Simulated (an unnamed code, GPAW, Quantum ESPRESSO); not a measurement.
# Simulated XPS, UPS and emission spectra of CsSnBr3, part 3 of 11

Wanted: projected DOS of CsSnBr3, weighted into photoemission and X-ray emission spectra, at several levels of theory.

unnamed code, Quantum ESPRESSO 7.5 and GPAW 26.7.0; DFT, PBEsol, plane-wave PAW, default files, scalar-relativistic (the session's first sound run).

So far. Step 2 (Self-consistent run, DOS and bands): At this level the gap is 0.42 eV on the path.

### Step 4. With LDA

This step: DFT, LDA, plane-wave PAW, default files, scalar-relativistic (unnamed code).

The run is repeated with LDA on the same cell, to see how much the levels hang on the functional.

Contents of input.yaml:

```yaml
crystal:
  lattice:
    - [5.83900561, 0.0, 0.0]
    - [0.0, 5.83900561, 0.0]
    - [0.0, 0.0, 5.83900561]
  atoms:
    - { symbol: Cs, position: [0.0, 0.0, 0.0] }
    - { symbol: Sn, position: [0.5, 0.5, 0.5] }
    - { symbol: Br, position: [0.0, 0.5, 0.5] }
    - { symbol: Br, position: [0.5, 0.5, 0.0] }
    - { symbol: Br, position: [0.5, 0.0, 0.5] }
kpoints:
  mp_grid: { grid: [4, 4, 4] }
  band_path:
    path:
      - [[0.0, 0.0, 0.0], [0.0, 0.5, 0.0], [0.5, 0.5, 0.0], [0.0, 0.0, 0.0], [0.5, 0.5, 0.5], [0.0, 0.5, 0.0]]
      - [[0.5, 0.5, 0.5], [0.5, 0.5, 0.0]]
    npoints: 15
scf:
  occupations: { method: fermi_dirac, width: 0.02 }
  n_extra_bands: 14
hamiltonian:
  xc: lda
  pseudopotentials: { kind: paw }
output:
  forces: true
  stress: true
  dos:
    projected: true
    de: 0.05
    e_range: [-36, 12]
    nscf_kmesh: { grid: [8, 8, 8] }
  fatbands: true
```

Launch:

```
$ dft run input.yaml --threads 4 --pin off --max-ram 8192MiB --backend cpu --events-out ev --progress --plain --runs-dir out
```

Numbers of over 12 decimals in the logs are rounded to 6 here.

The program printed:

```text
[...]
Crystal: 5 atoms, lattice volume = 199.075 Å³
Basis set: ecut = 420 eV, 3887 PW (Γ)
Bands: 36, of which v1, the nominal top of the filled ones, is band 22 counted from 1 (21 counted from 0)
Symmetry: 48 space group operations
[...]
k-points: 10 of 64
[...]
SCF iter   1: F=—  HF=-19471.779139 eV  |F-HF|=—  |Δ(HF+E_count)|=         —  Δρ=3.93e-3  dr2=1.98e-2  ethr=1.77e-3  ⟨swp⟩=7.2  Hψ=1984  notcnv=0  defer=19
[...]
SCF iter   6: F=-19471.771385 eV  HF=-19471.771385 eV  |F-HF|=2.11e-8  |Δ(HF+E_count)|=   3.16e-7  Δρ=4.53e-6  dr2=6.73e-8  ethr=2.27e-10  ⟨swp⟩=11.4  Hψ=2418  notcnv=0
SCF 1 converged in 6 iterations: F = -19471.771385 eV  dr2 = 6.73e-8
[...]
SCF converged after 6 iterations
Free energy (F): -19471.771385 eV
[...]
Internal energy: -19471.771384 eV  (E = F + TS)
E sigma→0 (E₀):  -19471.771384 eV
Entropy (-TS):   -0.000001 eV (-0.000 meV/atom)
Fermi energy:    4.332995 eV
[...]
--- Stress (GPa, compression-positive) ---
       -1.742913       0.000000      -0.000000
        0.000000      -1.742913       0.000000
        0.000000       0.000000      -1.742913
  P = ⅓ Tr σ = -1.7429 GPa (-17.429 kbar)
--- Band table (eV; the first three rows and the last of 10) ---
  k-point 0: bands = [... 18 lower, 1.2495, 1.3825, 1.3825, 1.3825, 6.1147, 7.2715, 7.2715, 7.9873, ... 10 higher]
  k-point 1: bands = [... 18 lower, 1.1735, 1.3137, 1.3137, 1.4576, 6.7164, 7.3002, 7.6646, 7.7421, ... 10 higher]
  k-point 2: bands = [... 18 lower, 1.1017, 1.2603, 1.2603, 2.1954, 5.5741, 7.6200, 8.2262, 8.3568, ... 10 higher]
  k-point 9: bands = [... 18 lower, 1.7615, 1.7615, 1.7615, 4.1293, 4.5587, 4.5587, 4.5587, 7.6530, ... 10 higher]
```

The job ended after 4.8 s (4 threads of INTEL XEON PLATINUM 8581C at 2.30GHz (Emerald Rapids), shared host; peak memory 0.72 GiB; 18 s of CPU time).

Numbers from this step:

```
free energy                                    : -19471.7714 eV
Fermi energy                                   : 4.333 eV
pressure                                       : -1.743 GPa
gap on the k-mesh                              : 0.4294 eV
share of occupied states in no projected shell : 0.0032 of the occupied states in the window
gap on the path                                : 0.4294 eV
least direct gap on the path                   : 0.4294 eV
```

The electronic bands at the labelled points (eV, zero at the valence-band maximum; v1 is the highest filled band, c1 the lowest empty one):

```
          point     v4     v3     v2     v1    c1    c2    c3    c4
              Γ  -2.88  -2.75  -2.75  -2.75  1.99  3.14  3.14  3.86
0.47 of the way  -2.95  -2.81  -2.81  -2.70  2.52  3.31  3.51  3.56
              X  -3.03  -2.87  -2.87  -1.93  1.45  3.49  4.10  4.23
0.53 of the way  -3.02  -2.93  -2.58  -1.64  1.19  2.60  4.01  4.01
              M  -3.15  -3.15  -2.38  -0.95  0.98  0.98  3.89  4.30
0.47 of the way  -2.94  -2.89  -2.62  -2.41  2.63  2.77  3.30  3.96
              Γ  -2.88  -2.75  -2.75  -2.75  1.99  3.14  3.14  3.86
0.47 of the way  -2.68  -2.68  -2.67  -2.53  2.77  2.77  2.86  3.53
              R  -2.37  -2.37  -2.37   0.00  0.43  0.43  0.43  3.52
0.47 of the way  -2.71  -2.65  -2.53  -1.44  0.92  2.20  2.47  3.87
              X  -3.03  -2.87  -2.87  -1.93  1.45  3.49  4.10  4.23
      jump to R  -2.37  -2.37  -2.37   0.00  0.43  0.43  0.43  3.52
0.47 of the way  -2.63  -2.63  -2.37  -0.75  0.68  0.68  2.19  3.92
              M  -3.15  -3.15  -2.38  -0.95  0.98  0.98  3.89  4.30
```

Of the projections kept (Cs s, Cs p, Sn s, Sn p, Br s, Br p, not projected), the largest for each band there; the rest of the weight can lie on other orbitals:

```
point         v4         v3         v2         v1         c1                  c2                  c3                  c4
    Γ  Br p 1.00  Br p 0.99  Br p 0.99  Br p 0.99  Cs s 0.80  not projected 1.00  not projected 1.00  not projected 1.00
    X  Br p 0.99  Br p 0.99  Br p 0.99  Br p 0.75  Sn p 0.80           Cs s 0.73  not projected 1.00  not projected 0.99
    M  Br p 0.98  Br p 0.98  Br p 1.00  Br p 0.66  Sn p 0.77           Sn p 0.77           Sn p 0.64  not projected 1.00
    Γ  Br p 1.00  Br p 0.99  Br p 0.99  Br p 0.99  Cs s 0.80  not projected 1.00  not projected 1.00  not projected 1.00
    R  Br p 1.00  Br p 1.00  Br p 1.00  Br p 0.62  Sn p 0.86           Sn p 0.86           Sn p 0.86           Cs s 0.83
    X  Br p 0.99  Br p 0.99  Br p 0.99  Br p 0.75  Sn p 0.80           Cs s 0.73  not projected 1.00  not projected 0.99
```

The DOS has structure finer than the step of the table below, so its rows give means over 1 eV, whole bins alone (the curve runs from -23.6 to 6.58 eV). Peaks (eV: height): total -22.0: 100, -15.1: 17.8, -8.8: 33.2, -2.8: 17.6; Br 4p -3.7: 8.81, -2.8: 17.2; Cs 5p -8.8: 32.9; Sn 5s -15.4: 0.419, -8.1: 1.20, -1.9: 0.373; Sn 5p -15.2: 1.62, 1.4: 1.61, 3.8: 1.71, 4.0: 1.85.

* holds the states left over by the projection beside any projected weight of its own. DOS against E, zero at the valence-band maximum; means over each step; 7 of 10 lines; values in states/eV/cell:

```
E (eV)    total    Br 4p    Cs 5p    Sn 5s    Sn 5p    Br 4s   Cs 6p*
   -23        0        0        0        0        0        0        0
   -22     12.0   0.0126        0   6.4e-5  0.00291  0.00802        0
   -21        0        0        0        0        0        0        0
   -20        0        0        0        0        0        0        0
   -19        0        0        0        0        0        0        0
   -18        0        0        0        0        0        0        0
   -17        0        0        0        0        0        0        0
   -16    0.235   6.0e-4   1.7e-4   0.0134  0.00384    0.194        0
   -15     5.76  0.00725  0.00244   0.0768    0.322     5.27        0
   -14        0        0        0        0        0        0        0
   -13        0        0        0        0        0        0        0
   -12        0        0        0        0        0        0        0
   -11        0        0        0        0        0        0        0
   -10        0        0        0        0        0        0        0
    -9     6.12   0.0912     5.93   0.0750  0.00930  0.00816  0.00126
    -8     1.47    0.456   3.7e-4    0.931   0.0240   0.0537  0.00398
    -7    0.407   0.0925   1.9e-4    0.278   0.0110   0.0237  0.00171
    -6  0.00118   6.6e-5        0   9.9e-4   1.4e-5   1.0e-4        0
    -5     2.23     1.56        0   0.0162    0.621   0.0135   0.0145
    -4     3.96     3.24        0   0.0643    0.401   0.0590   0.0437
    -3     9.51     9.23        0   0.0465    0.101   0.0139    0.109
    -2     1.81     1.40        0    0.268    0.108   0.0160   0.0163
    -1    0.478    0.263        0    0.134   0.0625   0.0102  0.00733
     0   0.0162  0.00429        0  0.00252  0.00806  0.00103   3.5e-4
     1     1.24    0.132        0  0.00787    0.943    0.103   0.0518
     2     1.59    0.274        0   0.0312    0.989    0.102   0.0793
     3     2.26    0.367        0   0.0269    0.883   0.0805    0.452
     4     6.52    0.544        0   0.0112     1.05   0.0245     4.08
     5     6.17    0.145        0  0.00350    0.220  0.00430     5.66
     6     3.90   0.0502        0  0.00246   0.0582  0.00405     3.70
```

Side by side:

```
                         quantity  this run  base run  difference
             gap on the path (eV)    0.4294    0.4167      0.0127
least direct gap on the path (eV)    0.4294    0.4167      0.0127
           gap on the k-mesh (eV)   0.42935   0.41671      0.0126
```

At this level the gap is 0.43 eV on the path.

### Step 5. A coarser DOS mesh

This step: DFT, PBEsol, plane-wave PAW, default files, scalar-relativistic (unnamed code).

A coarser mesh is cheaper; this run shows what it does to the DOS. The DOS is also smeared by Gaussians here, in place of tetrahedra.

input.yaml, the sections that differ from step 4:

```yaml
kpoints:
  mp_grid: { grid: [4, 4, 4] }
hamiltonian:
  xc: pbesol
  pseudopotentials: { kind: paw }
output:
  forces: true
  stress: true
  dos:
    projected: true
    de: 0.05
    e_range: [-36, 12]
    nscf_kmesh: { grid: [2, 2, 2] }
    method: { smearing: { sigma: 0.1, scheme: gaussian } }
# crystal, scf: as in step 4
```

The program printed:

```text
[...]
Crystal: 5 atoms, lattice volume = 199.075 Å³
Basis set: ecut = 420 eV, 3887 PW (Γ), exchange–correlation on 80×80×80 points (8 copies of the dense FFT grid, shifted against one another)
Bands: 36, of which v1, the nominal top of the filled ones, is band 22 counted from 1 (21 counted from 0)
Symmetry: 48 space group operations
[...]
k-points: 10 of 64
[...]
SCF iter   1: F=—  HF=-19750.989085 eV  |F-HF|=—  |Δ(HF+E_count)|=         —  Δρ=1.52e-3  dr2=6.31e-3  ethr=1.77e-3  ⟨swp⟩=7.3  Hψ=2004  notcnv=0  defer=21
[...]
SCF iter   7: F=-19750.987291 eV  HF=-19750.987291 eV  |F-HF|=5.14e-9  |Δ(HF+E_count)|=   1.66e-7  Δρ=1.08e-6  dr2=4.53e-9  ethr=2.27e-10  ⟨swp⟩=12.9  Hψ=2183  notcnv=0
SCF 1 converged in 7 iterations: F = -19750.987291 eV  dr2 = 4.53e-9
[...]
SCF converged after 7 iterations
Free energy (F): -19750.987291 eV
[...]
Internal energy: -19750.987290 eV  (E = F + TS)
E sigma→0 (E₀):  -19750.987291 eV
Entropy (-TS):   -0.000001 eV (-0.000 meV/atom)
Fermi energy:    4.610158 eV
[...]
--- Stress (GPa, compression-positive) ---
       -0.617481       0.000000       0.000000
       -0.000000      -0.617481       0.000000
        0.000000      -0.000000      -0.617481
  P = ⅓ Tr σ = -0.6175 GPa (-6.175 kbar)
--- Band table (eV; the first three rows and the last of 10) ---
  k-point 0: bands = [... 18 lower, 1.4342, 1.5667, 1.5667, 1.5667, 6.5484, 7.6429, 7.6429, 8.2746, ... 10 higher]
  k-point 1: bands = [... 18 lower, 1.3631, 1.4993, 1.4993, 1.6632, 7.1292, 7.5839, 8.0316, 8.1045, ... 10 higher]
  k-point 2: bands = [... 18 lower, 1.2956, 1.4479, 1.4479, 2.4284, 5.8394, 8.0212, 8.6170, 8.7075, ... 10 higher]
  k-point 9: bands = [... 18 lower, 1.9398, 1.9398, 1.9398, 4.4128, 4.8295, 4.8295, 4.8295, 8.0533, ... 10 higher]
```

Wall time 1.1 s (4 threads); peak memory 0.61 GiB; 3.5 s of CPU time.

This step gave:

```
free energy                                    : -19750.9873 eV
Fermi energy                                   : 4.610 eV
pressure                                       : -0.6175 GPa
gap on the k-mesh                              : 0.4167 eV
share of occupied states in no projected shell : 0.003 of the occupied states in the window
```

Simulated valence spectra by photon energy, shown to 13 eV, since a deeper line would dwarf them at some energies; the 100 % can be that line's tail at the edge; this run's widths, added to any smearing of the DOS itself: Gaussian 0.15 eV, Lorentzian 0.2 eV plus 0.08 an eV of depth. Intensity against binding energy, zero at the valence-band maximum; values in % of the maximum within 13 eV:

```
binding energy (eV)  21.2 eV  60 eV  1486.7 eV  5414.7 eV  5950 eV
               -1.0    0.855   4.63       1.25       1.41     1.43
               -0.5     1.27   5.30       1.78       2.07     2.12
                0.0     4.47   9.84       6.23       8.25     8.53
                0.5     3.02   7.78       3.91       4.71     4.82
                1.0     10.7   18.3       14.0       18.0     18.6
                1.5     6.34   11.6       7.38       8.36     8.49
                2.0     18.1   25.0       20.4       23.1     23.4
                2.5     40.6   42.8       41.0       41.3     41.3
                3.0     88.8   88.2       88.7       88.6     88.4
                3.5     61.1   64.7       61.9       62.6     62.6
                4.0     27.1   32.2       28.0       28.9     29.0
                4.5     12.7   19.1       13.9       15.0     15.1
                5.0     22.2   29.3       24.4       27.0     27.2
                5.5     13.5   21.4       15.4       17.7     18.0
                6.0     5.46   14.9       7.73       10.7     11.1
                6.5     4.20   15.1       7.13       11.3     11.8
                7.0     5.02   17.2       8.36       13.7     14.4
                7.5     7.57   22.7       12.6       21.5     22.6
                8.0     12.6   29.0       17.2       29.4     30.8
                8.5     28.0   47.9       31.8       55.1     57.6
                9.0     51.8   76.8       54.4       95.0     99.1
                9.5     25.1   44.2       27.1       46.8     48.8
               10.0     9.80   26.2       11.7       19.6     20.4
               10.5     4.93   21.4       6.93       11.1     11.6
               11.0     2.96   20.4       5.18       7.99     8.32
               11.5        -   21.0       4.54       6.82     7.12
               12.0        -   22.4       4.47       6.68     6.99
               12.5        -   24.7       4.86       7.37     7.73
```

Spectra as before, but with a recipe of its own (widths, and in some runs the light), which changes peak heights and what is resolved: Gaussian 0.15 eV, Lorentzian 0.2 eV plus 0.08 times the binding energy, linear light, analyser at 54.7°, Fermi edge at 77 K; some photon energies differ too.

The two runs compared:

```
              quantity  this run  base run  difference
gap on the k-mesh (eV)   0.41671   0.41671      2.8e-9
```

(Continued in part 4 of 11.)

[Logs are printed without paths, hosts, clocks, repeated set-up lines and the standing remarks that a program may print on its own settings, such as how far it seeks lower states.]

[Hosts, paths, dates, database ids (printed as entryN), source tags and the programs' standing remarks are cut or masked in the printed files.]

[Maps of the electrostatic potential energy from the unnamed code leave out the sawtooth potential of an applied field or a dipole correction, so their vacuum need not be flat; work functions include it.]

[Peak lists hold at most the 14 tallest peaks of each spectrum; further lines can be left out.]
